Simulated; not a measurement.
# Collinear magnetic orders of GdZn, part 2 of 2

Does GdZn prefer parallel or opposed moments?

Plane-wave spin-polarised DFT; first run at LDA with U = 6 eV on Gd f; each input names its own settings.

So far, largest site moment (μB): step 2 (order 1, typed as ferro +) 7.25; step 3 (start 2: antiferro q=(0,0,1/2) +−) 7.21.

The database entry behind the starting cell differs from later determinations by our own check (about 0.4 % long), so it need not match the best structure at ambient conditions.

## (4) Start 3: antiferro q=(0,1/2,1/2) +−

Level of this step: LDA with U = 6 eV on Gd f; plane-wave spin-polarised DFT, collinear, default PAW files, self-consistent single point.

A self-consistent run from these starting moments shows which magnetic state they lead to.

The cell is doubled to 4 atoms to hold this order.

This run holds the same structure in another cell (b 3.618 → 7.236 Å, c 7.236 → 5.117 Å, α 90.0 → 45.0°).

The input, input.yaml:

```yaml
crystal:
  lattice:
    - [3.618, 0.0, 0.0]
    - [0.0, 7.236, 0.0]
    - [0.0, 3.618, 3.618]
  atoms:
    - { symbol: Gd, position: [0.0, 0.0, 0.0], spin: 7.0 }
    - { symbol: Gd, position: [0.0, 0.5, 0.0], spin: -7.0 }
    - { symbol: Zn, position: [0.5, 0.0, 0.5] }
    - { symbol: Zn, position: [0.5, 0.5, 0.5] }
magnetization:
  spin_polarized: true
kpoints:
  mp_grid: { grid: [12, 6, 12] }
hamiltonian:
  xc: lda
  hubbard: { sites: [{ species: Gd, l: f, u_eff: 6.0 }] }
scf:
  occupations: { method: fermi_dirac, width: 0.15 }
  lower_state_search: "off"
checkpoint:
  write: ground.run
  compress: false
  write_wavefunctions: false
  write_every: 100000
```

On the command line:

```
$ dft run input.yaml --threads 2 --pin off --max-ram 5120MiB --backend cpu --events-out ev --progress --plain --runs-dir out
```

Numbers of over 12 decimals in the logs are rounded to 6 here.

Log:

```text
[...]
Crystal: 4 atoms, lattice volume = 94.719 Å³
Basis set: ecut = 420 eV, 1877 PW (Γ)
Bands: 45, of which v1, the nominal top of the filled ones, is band 30 counted from 1 (29 counted from 0)
Symmetry: 16 space group operations
[...]
k-points: 112 of 864
[...]
Starting moments: Σ|m| = 14 μB on 2 of 4 sites
[...]
k-point 1 ↑: bands = [... 26 lower, 7.5848, 10.9359, 11.5168, 11.5794, 11.9133, 12.5218, 14.2300, 14.3327, ... 12 higher]
  k-point 2 ↑: bands = [... 26 lower, 7.6192, 10.1987, 11.4059, 11.6029, 12.0615, 12.7894, 13.9092, 14.1441, ... 12 higher]
  k-point 111 ↓: bands = [... 26 lower, 7.9478, 10.0580, 10.2175, 10.7782, 11.3360, 13.1869, 13.5848, 13.8904, ... 12 higher]
Occupation matrices written to <dir>
[key lines of the parts left out:]
SCF converged after 18 iterations (16 of them on 45 bands)
Magnetization: 0.0000 μB (30.0000 up, 30.0000 down)
Free energy (F): -24747.121052 eV
Fermi energy:    11.698023 eV
```

The job ended after 61 s (2 threads of Arm Neoverse V1, shared host; peak memory 0.96 GiB).

Site moment by atom:

| atom | site moment (μB) |
| --- | --- |
| Gd1 | 7.19 |
| Gd2 | -7.19 |
| Zn3 | 0.00 |
| Zn4 | 0.00 |

The run ends antiferromagnetic, with moments up to 7.19 μB, 12.3 meV an atom above the first run in free energy.

## (5) Order 4, typed as antiferro q=(1/2,1/2,1/2) +−

A self-consistent run from these starting moments shows which magnetic state they lead to.

This order needs a doubled cell of 4 atoms.

This run holds the same structure in another cell (a 3.618 → 7.236 Å, b 7.236 → 5.117 Å, α 45.0 → 60.0°, β 90.0 → 45.0°, γ 90.0 → 45.0°).

input.yaml, the sections that differ from step 4:

```yaml
crystal:
  lattice:
    - [7.236, 0.0, 0.0]
    - [3.618, 3.618, 0.0]
    - [3.618, 0.0, 3.618]
  atoms:
    - { symbol: Gd, position: [0.0, 0.0, 0.0], spin: 7.0 }
    - { symbol: Gd, position: [0.5, 0.0, 0.0], spin: -7.0 }
    - { symbol: Zn, position: [0.75, 0.5, 0.5] }
    - { symbol: Zn, position: [0.25, 0.5, 0.5] }
kpoints:
  mp_grid: { grid: [6, 12, 12] }
# magnetization, hamiltonian, scf, checkpoint: as in step 4
```

Log:

```text
[...]
Crystal: 4 atoms, lattice volume = 94.719 Å³
Basis set: ecut = 420 eV, 1837 PW (Γ)
Bands: 45, of which v1, the nominal top of the filled ones, is band 30 counted from 1 (29 counted from 0)
Symmetry: 48 space group operations
[...]
k-points: 44 of 864
[...]
Starting moments: Σ|m| = 14 μB on 2 of 4 sites
[...]
k-point 1 ↑: bands = [... 26 lower, 9.2816, 9.8141, 9.8141, 11.4539, 11.5108, 11.5297, 14.3313, 14.3633, ... 12 higher]
  k-point 2 ↑: bands = [... 26 lower, 8.6757, 10.0971, 10.0971, 11.4078, 11.6032, 12.4985, 14.0904, 14.2313, ... 12 higher]
  k-point 43 ↓: bands = [... 26 lower, 7.0228, 11.3302, 11.3302, 11.6384, 11.6384, 12.2394, 12.7690, 13.3497, ... 12 higher]
Occupation matrices written to <dir>
[key lines of the parts left out:]
SCF converged after 16 iterations (14 of them on 45 bands)
Magnetization: 0.0000 μB (30.0000 up, 30.0000 down)
Free energy (F): -24747.087700 eV
Fermi energy:    11.697867 eV
```

Elapsed: 24 s, on 2 threads; peak memory 0.61 GiB.

The run ends antiferromagnetic, with moments up to 7.14 μB, 20.6 meV an atom above the first run in free energy.

## (6) Energies of the orders

Lowest of the starts tried; no proof of the ground state. Ranking, by row:

| typed order | final state | order kept | energy over the lowest (meV an atom) | energy (meV a magnetic atom) | largest moment (μB) | net moment (μB a cell) | atoms |
| --- | --- | --- | --- | --- | --- | --- | --- |
| ferro + | ferromagnetic | yes | 0 | 0 | 7.246 | 7.575 | 2 |
| antiferro q=(0,0,1/2) +- | antiferromagnetic | yes | 7.942 | 15.88 | 7.209 | 0 | 4 |
| antiferro q=(0,1/2,1/2) +- | antiferromagnetic | yes | 12.31 | 24.61 | 7.191 | 0 | 4 |
| antiferro q=(1/2,1/2,1/2) +- | antiferromagnetic | yes | 20.64 | 41.29 | 7.136 | 0 | 4 |

## (7) Do the couplings give these energies?

Couplings from a run on the lowest state (constrained moments), the nearest shells, then any above a tenth of the largest J:

| pair | distance (Å) | mean J (meV) | range within the shell (meV) |
| --- | --- | --- | --- |
| Gd–Gd | 3.62 | 2.37 | 0 |
| Gd–Gd | 5.12 | -0.303 | 0 |
| Gd–Gd | 6.27 | 0.186 | 0 |
| Gd–Gd | 7.24 | 0.0495 | 0 |
| Gd–Gd | 8.09 | 0.0731 | 0 |
| Gd–Gd | 8.86 | 0.0791 | 0 |
| Gd–Gd | 10.23 | 0.0971 | 0 |
| Gd–Gd | 10.85 | 0.00589 | 0.13 |

With E = −Σ J e·e over ordered pairs, summed pair by pair out to 11.44 Å, the orders cost (meV a magnetic atom):

| typed order | self-consistent | from the couplings |
| --- | --- | --- |
| ferro + | 0.0 | 0.0 |
| antiferro q=(0,0,1/2) +- | 15.9 | 12.0 |
| antiferro q=(0,1/2,1/2) +- | 24.6 | 19.8 |
| antiferro q=(1/2,1/2,1/2) +- | 41.3 | 35.3 |

## (8) Summary of results

| Quantity | Value |
| --- | --- |
| lowest state found | ferromagnetic (typed ferro +) |
| largest site moment in that state | 7.25 μB |
| net moment a cell in that state | 7.58 μB |
| next state | antiferromagnetic, 15.9 meV a magnetic atom higher |

**Reading.** Of the runs that finished, the ferromagnetic state from the start «ferro +» lies lowest, with moments up to 7.25 μB, 16 meV a magnetic atom below the next, an antiferromagnetic state. The moments on Gd change by no more than 2 % between the orders, so they keep their size. The couplings rank the orders as the self-consistent runs do; the largest miss is 6.04 meV, on an order at 41.3 meV. These are free energies at a smearing of 0.15 eV; extrapolated to zero width the step to the next state is 25.5 meV a magnetic atom.

Caveats: Only free energies at a smearing of 0.15 eV are compared; with states at the Fermi level the differences shift at zero width. Only 4 distinct end states were reached, which is no proof of the ground state: further patterns and wavevectors are not in the ranking. The cell is a database entry; whether it is the phase that this substance takes at low temperature was not checked, so the results belong to this structure alone. The program's own search for lower states was off in the run that this rests on. The 4f shell is half filled, so it carries no orbital moment to first order.

[Logs and program files are shortened in this print: banners, set-up blocks, solver, clock and traceback lines can be left out without a mark of their own.]

[Logs are printed without paths, hosts, clocks, repeated set-up lines and the standing remarks that a program may print on its own settings, such as how far it seeks lower states.]

[Hosts, paths, dates, database ids (printed as entryN), source tags and the programs' standing remarks are cut or masked in the printed files.]

[Where a cell is said to come from a database of computed structures, the database is the Materials Project.]
